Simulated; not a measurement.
# Charge state −1 of O_Br in KBr (Fm-3m), part 2 of 2

How does the lattice of KBr (Fm-3m) respond to O_Br at charge −1, and which states lie at the filling edge? The model is a cell of 64 host atoms with 1 Br taken out and 1 O put in.

Plane-wave PAW DFT, PBE; relaxation and single points of a defect supercell at fixed charge in a uniform background.

So far: Starting point; Relaxing the atoms, PBE.

## 3. Levels and charges at this geometry

Level of this step: plane-wave PAW DFT, PBE; single point of a charged defect supercell on the structure relaxed with PBE; PAW set soft_1.

This run also reports how far each state near the gap is spread.

The input, qm1.point/input.yaml:

```yaml
crystal:
  checkpoint: "../qm1.relax_smeared.run"
  host: checkpoint
total_charge: -1
basis:
  ecutwfc: 420
  xc_grid: 2
hamiltonian:
  xc: pbe
  pseudopotentials: { kind: paw, paw: { folder: soft_1 } }
kpoints:
  mp_grid: { grid: [1, 1, 1] }
scf:
  occupations: { method: fermi_dirac, width: 0.01 }
  max_iter: 60
output:
  forces: true
  eigenvalues: true
  charged_corrections:
    epsilon: 2.5
    static_epsilon: 5.66
    defect_position: [0.25, 0.5, 0.5]
  eigenstates: { localisation: true }
  populations: true
  band_densities: [{ bands: [v1, v1] }, { bands: [c1, c1] }]
  write_density: true
  write_potential: true
  volumetric_format: npy
checkpoint:
  read: "../qm1.relax_smeared.run"
  write: "../qm1.point.run"
  compress: false
  write_wavefunctions: false
  write_every: 100000
```

On the command line:

```console
dft run input.yaml --threads 4 --pin off --max-ram 7536MiB --backend cpu --events-out ev --progress --plain --runs-dir out
```

Numbers of over 12 decimals in the logs are rounded to 6 here.

The log of the run:

```text
[...]
crystal.checkpoint: the structure is that of <dir>, a `relax` run, at its step 7: its result, under pbe at a charge of -1 e; 64 atoms read, 0 with a starting moment; crystal.structure_sha256 for this input is
[...]
Crystal: 64 atoms, lattice volume = 2407.021 Å³
Basis set: ecut = 420 eV, 47089 PW (Γ), exchange–correlation on 180×180×180 points (8 copies of the dense FFT grid, shifted against one another)
Bands: 320, of which v1, the nominal top of the filled ones, is band 256 counted from 1 (255 counted from 0)
Symmetry: 1 space group operations
[...]
k-points: 1
[...]
Stability of the state it starts from, as read at its close in the unpolarized treatment: not read negative (Ritz values of 1 − χ₀K, real part plus size of imaginary part, from 1.1 to 2.0, by its mixing steps under no symmetry)
[...]
SCF iter   1: F=—  HF=-136160.760358 eV  |F-HF|=—  |Δ(HF+E_count)|=         —  Δρ=8.47e-7  dr2=2.23e-8  ethr=1.37e-11  ⟨swp⟩=5.0  Hψ=788  notcnv=0
[...]
SCF iter   2: F=-136160.760358 eV  HF=-136160.760358 eV  |F-HF|=8.73e-9  |Δ(HF+E_count)|=   1.23e-8  Δρ=5.04e-7  dr2=9.23e-9  ethr=4.35e-12  ⟨swp⟩=6.0  Hψ=1541  notcnv=0
SCF 1 converged in 2 iterations: F = -136160.760358 eV  dr2 = 9.23e-9
[...]
SCF converged after 2 iterations
Free energy (F): -136160.760358 eV
[...]
Internal energy: -136160.760358 eV  (E = F + TS)
E sigma→0 (E₀):  -136160.760358 eV
Fermi energy:    4.072312 eV
[...]
--- Forces (eV/Å), atoms counted from 1 ---
  atom   1  K     -0.00023675     0.00009928    -0.00022051
  atom   2  K     -0.00020713    -0.00030226    -0.00042036
  [... 9 atoms left out ...]
  atom  12  K      0.00012657    -0.00040533    -0.00021735
  [... 3 atoms left out ...]
  atom  16  Br     0.00001535     0.00037869    -0.00040654
  [... 2 atoms left out ...]
  atom  19  K      0.00000986    -0.00008186    -0.00016132
  [... 5 atoms left out ...]
  atom  25  K     -0.00018476     0.00019521     0.00000275
  [... 1 atom left out ...]
  atom  27  K     -0.00002887    -0.00003281     0.00026693
  atom  28  K      0.00015843     0.00021244     0.00002503
  atom  29  Br     0.00039171     0.00002530    -0.00060366
  [... 1 atom left out ...]
  atom  31  O      0.00029500    -0.00000334    -0.00031079
  atom  32  Br    -0.00000199    -0.00043978    -0.00024005
  [... 24 atoms left out ...]
  atom  57  K      0.00047347     0.00003876    -0.00004300
  [... 7 atoms left out ...]
  max |Σ_I F_I| component: 1.92e-5 eV/Å
--- Charged-cell corrections in eV (Makov–Payne, q = -1.000 e, ε = 2.500 of the electrons, 5.660 with the ions) ---
[...]
E_corr1          = +0.609715  (monopole, q²α_M/2εL)
  F Makov-Payne    = n/a  (the rows are of the electrons' constant alone; dft place-levels tells what screens the charge)
[...]
--- Band table (eV) ---
[...]
--- Löwdin populations: 64 sites ---
  site symbol       q [e]
     0      K      8.2670
     1      K      8.2645
  [... 9 atoms left out ...]
    11      K      8.2558
  [... 3 atoms left out ...]
    15     Br      7.6874
  [... 2 atoms left out ...]
    18      K      8.2561
  [... 5 atoms left out ...]
    24      K      8.2560
  [... 1 atom left out ...]
    26      K      8.2557
    27      K      8.2560
    28     Br      7.6874
  [... 1 atom left out ...]
    30      O      7.3169
    31     Br      7.6874
  [... 24 atoms left out ...]
    56      K      8.2558
  [... 7 atoms left out ...]
  spilling = 0.003659 (of n_electrons = 512.000000)
--- Band densities, each state counted as filled ---
  window                                       electrons  max residual (eV)  cut levels
  bands: [v1, v1]                               2.000000             2.4e-9           1
  bands: [c1, c1]                               2.000000             3.0e-5           0
```

Elapsed: 12 s, on 4 threads of Arm Neoverse V2, shared host; peak memory 2.3 GiB.

From eigenstates.tsv, first k-point; energies on the run's zero. The participation number counts the atoms that a state is spread over, of 64; bands count from 0.

| spin | band | energy (eV) | occupation | participation | largest share on | share |
| --- | --- | --- | --- | --- | --- | --- |
| both | 250 | 0.838 | 2.00 | 2.5 | Br23 | 0.62 |
| both | 251 | 0.838 | 2.00 | 2.5 | Br63 | 0.62 |
| both | 252 | 0.838 | 2.00 | 2.5 | Br15 | 0.62 |
| both | 253 | 3.156 | 2.00 | 1.3 | O31 | 0.87 |
| both | 254 | 3.156 | 2.00 | 1.3 | O31 | 0.87 |
| both | 255 | 3.156 | 2.00 | 1.3 | O31 | 0.87 |
| both | 256 | 4.978 | 0.00 | 62.8 | K1 | 0.02 |
| both | 257 | 6.375 | 0.00 | 36.9 | K42 | 0.07 |
| both | 258 | 6.375 | 0.00 | 37.5 | K26 | 0.07 |
| both | 259 | 6.375 | 0.00 | 36.4 | K10 | 0.07 |
| both | 260 | 6.420 | 0.00 | 36.8 | Br39 | 0.07 |

Under PBE at the zone centre alone, the highest filled state is spread over 1 of 64 atoms, and the lowest empty one, 1.82 eV above it, is spread over 63 of 64 atoms.

Valence electrons by atom (Löwdin), nearest atoms first, with the excess over far atoms of the same element, which can also hold differences between inequivalent host sites (the log counts sites from 0):

| atom | distance from the centre (Å) | electrons | excess |
| --- | --- | --- | --- |
| O31 | 0.00 | 7.317 | - |
| K27 | 2.73 | 8.256 | -0.010 |
| K12 | 2.73 | 8.256 | -0.010 |
| K57 | 2.73 | 8.256 | -0.010 |
| K25 | 2.73 | 8.256 | -0.010 |
| K28 | 2.73 | 8.256 | -0.010 |
| K19 | 2.74 | 8.256 | -0.010 |
| Br29 | 4.73 | 7.687 | -0.002 |

Smooth density of the highest filled band in the ac plane at fractional y = 0.500, through the centre, with atoms of K and Br and O within 0.45 Å of it.

Ten steps, logarithmic in the rise over the least value, from '0' (0.0 Å⁻³) to '9' (1.4 Å⁻³), each cell a mean:
```
00000000000000000000000000000000000000
00000000000000000000000000000000000000
00000000000000000000000000000000000000
00000000000000000000000000000000000000
00000000000000000000000000000000000000
00000000000000000000000000000000000000
00000000000000000000000000000000000000
00000000000000000000000000000000000000
00000000000000000000000000000000000000
00000011222210000000000000000000000000
00000123566431000000000000000000000000
00000135899742000000000000000000000000
00000125798642000000000000000000000000
00000012444321000000000000000000000000
00000001111110000000000000000000000000
00000000000000000000000000000000000000
00000000000000000000000000000000000000
00000000000000000000000000000000000000
00000000000000000000000000000000000000
00000000000000000000000000000000000000
00000000000000000000000000000000000000
00000000000000000000000000000000000000
00000000000000000000000000000000000000
00000000000000000000000000000000000000
```
Columns run along a (13.4 Å), rows up along c (13.4 Å). Atoms in or near the plane, at fractional coordinates: K at (0.01, 0.00), K at (0.25, 0.30), Br at (0.00, 0.25), Br at (0.25, 0.00), K at (0.05, 0.50), K at (0.25, 0.70), Br at (0.00, 0.75), O at (0.25, 0.50), K at (0.49, 0.00), K at (0.75, 0.26), Br at (0.50, 0.25), Br at (0.75, 0.00), K at (0.45, 0.50), K at (0.75, 0.74) and more.

Smooth density of the lowest empty band in the ac plane at fractional y = 0.500, through the centre, with atoms of K and Br and O within 0.45 Å of it.

Ten steps, logarithmic in the rise over the least value, from '0' (0.05 × 1e-3 Å⁻³) to '9' (4.00 × 1e-3 Å⁻³), each cell a mean:
```
87345415878732553588735651688884366548
33566542355225665433466765246533567654
55666665444556666655667776654556777766
33456666666666665433356777666667776643
76325666656666641577633666545446665257
78714664354356524887871465379863553488
88615653798536533788861465378853553378
64246653688546653356424566533345665335
45667765243356776544456666655556666554
55666665322456666556666665432235666666
34434542243135544543566653267751456665
79871322799503158885366640687774156652
68861331688413347884466641587873256652
43445654111245654335666654235522566665
56667765322466776655666666544455666666
33566764465356765432345666654556666543
76335653798636652577632566445535664157
78714653688446534887871454379863552488
88614665433466533788861565368854663378
64245666666666653355425676644456766425
44566666656666665544566777666667777654
55666654322356666655667776543345677765
54456532677514565355456664367752566644
98435406877742552689735651787885256458
```
Columns run along a (13.4 Å), rows up along c (13.4 Å). Atoms in or near the plane, at fractional coordinates: K at (0.01, 0.00), K at (0.25, 0.30), Br at (0.00, 0.25), Br at (0.25, 0.00), K at (0.05, 0.50), K at (0.25, 0.70), Br at (0.00, 0.75), O at (0.25, 0.50), K at (0.49, 0.00), K at (0.75, 0.26), Br at (0.50, 0.25), Br at (0.75, 0.00), K at (0.45, 0.50), K at (0.75, 0.74) and more.

Electrostatic potential energy in the ac plane at fractional y = 0.500, through the centre, with atoms of K and Br and O within 0.45 Å of it. With pseudopotentials it is smooth inside the atoms' cores, unlike the true potential.

Ten even steps from '0' (-57 eV) to '9' (7 eV), each cell a mean:
```
23689997201489997422479999620148999863
77899999877899999877899999987789999987
99999999999999999999999999999999999999
99999999999999999999999999999999999999
46899999999999999754689999876689999975
01599998766899998300159998632247999830
02699986322479998410269998632248999841
78999996322589999877899999876789999987
99999999777899999999999999999999999999
99999999999999999999999999999999999999
75578999988999986568999999864579999998
32237999523799852125899999610037999997
42247999645899963236899999720148999997
87789999999999987778999999987789999999
99999999999999999999999999999999999999
99999998655789999999999999999999999999
46899986312479999754689999864578999975
01599997423589998300159998621247999830
02699999878899998410269999742358999841
78999999999999999877899999987889999987
99999999999999999999999999999999999999
99999999999999999999999999999999999999
56899998645799998755789999864579999986
12589996100379997421369999610037999852
```
Columns run along a (13.4 Å; values clipped at the 3rd and 97th percentile), rows up along c (13.4 Å). Atoms in or near the plane, at fractional coordinates: K at (0.01, 0.00), K at (0.25, 0.30), Br at (0.00, 0.25), Br at (0.25, 0.00), K at (0.05, 0.50), K at (0.25, 0.70), Br at (0.00, 0.75), O at (0.25, 0.50), K at (0.49, 0.00), K at (0.75, 0.26), Br at (0.50, 0.25), Br at (0.75, 0.00), K at (0.45, 0.50), K at (0.75, 0.74) and more.

From the caveats of place-levels on the PBE run of this state at the zone centre alone, each cut to its opening words:

- charge −1: how wide its charge is, is not read beside other atoms or cores, and a band state would take no correction
- charge −1: its only k-point is the zone centre, where a defect's energies can be off by tenths of an eV or more

## 4. Outcome

| Quantity | Value |
| --- | --- |
| charge | −1 |
| total moment | none, the run has no spin polarisation |
| energy gained in the first finished relaxation of this state as set up | 1.83 eV, from the randomly displaced start |
| largest displacement from the ideal sites | 0.62 Å |
| neighbours of O31 | K 2.73, K 2.73, K 2.73, K 2.73, K 2.73, K 2.73 Å |
| move of O31 off its site | 0.00 Å |
| highest filled state at the first k-point | spread over 1 of 64 atoms |
| lowest empty state at the first k-point | 1.82 eV above it, spread over 63 of 64 atoms |

**Reading.** At charge −1 the cell relaxes by 1.83 eV from its start (a figure that depends in part on that start) in its first finished relaxation; after the last one (PBE) atoms stand up to 0.62 Å from the ideal sites; at the first k-point the highest filled state is spread over 1 of 64 atoms and the lowest empty one lies 1.82 eV above it. place-levels (PBE) holds charge −1 at 0 μB. The energy fell by 1.827 eV from the randomly displaced start; against the sites as typed, K27 ends farthest off, by 0.62 Å, once the mean shift is taken out. What this leaves open: sampling at the zone centre alone can move energies of charged and open-shell states by tenths of an eV or more in cells of this size; PBE makes the gap too small and tends to spread out bound carriers.

[Logs are printed without paths, hosts, clocks, repeated set-up lines and the standing remarks that a program may print on its own settings, such as how far it seeks lower states.]

[Hosts, paths, dates, database ids (printed as entryN), source tags and the programs' standing remarks are cut or masked in the printed files.]

[A defect's name tells the site on which it was built; relaxed atoms can leave that site.]

[For some hosts the program warned that the k-mesh of the response run may be too coarse for force constants and the static dielectric constant; such warnings are not shown here.]
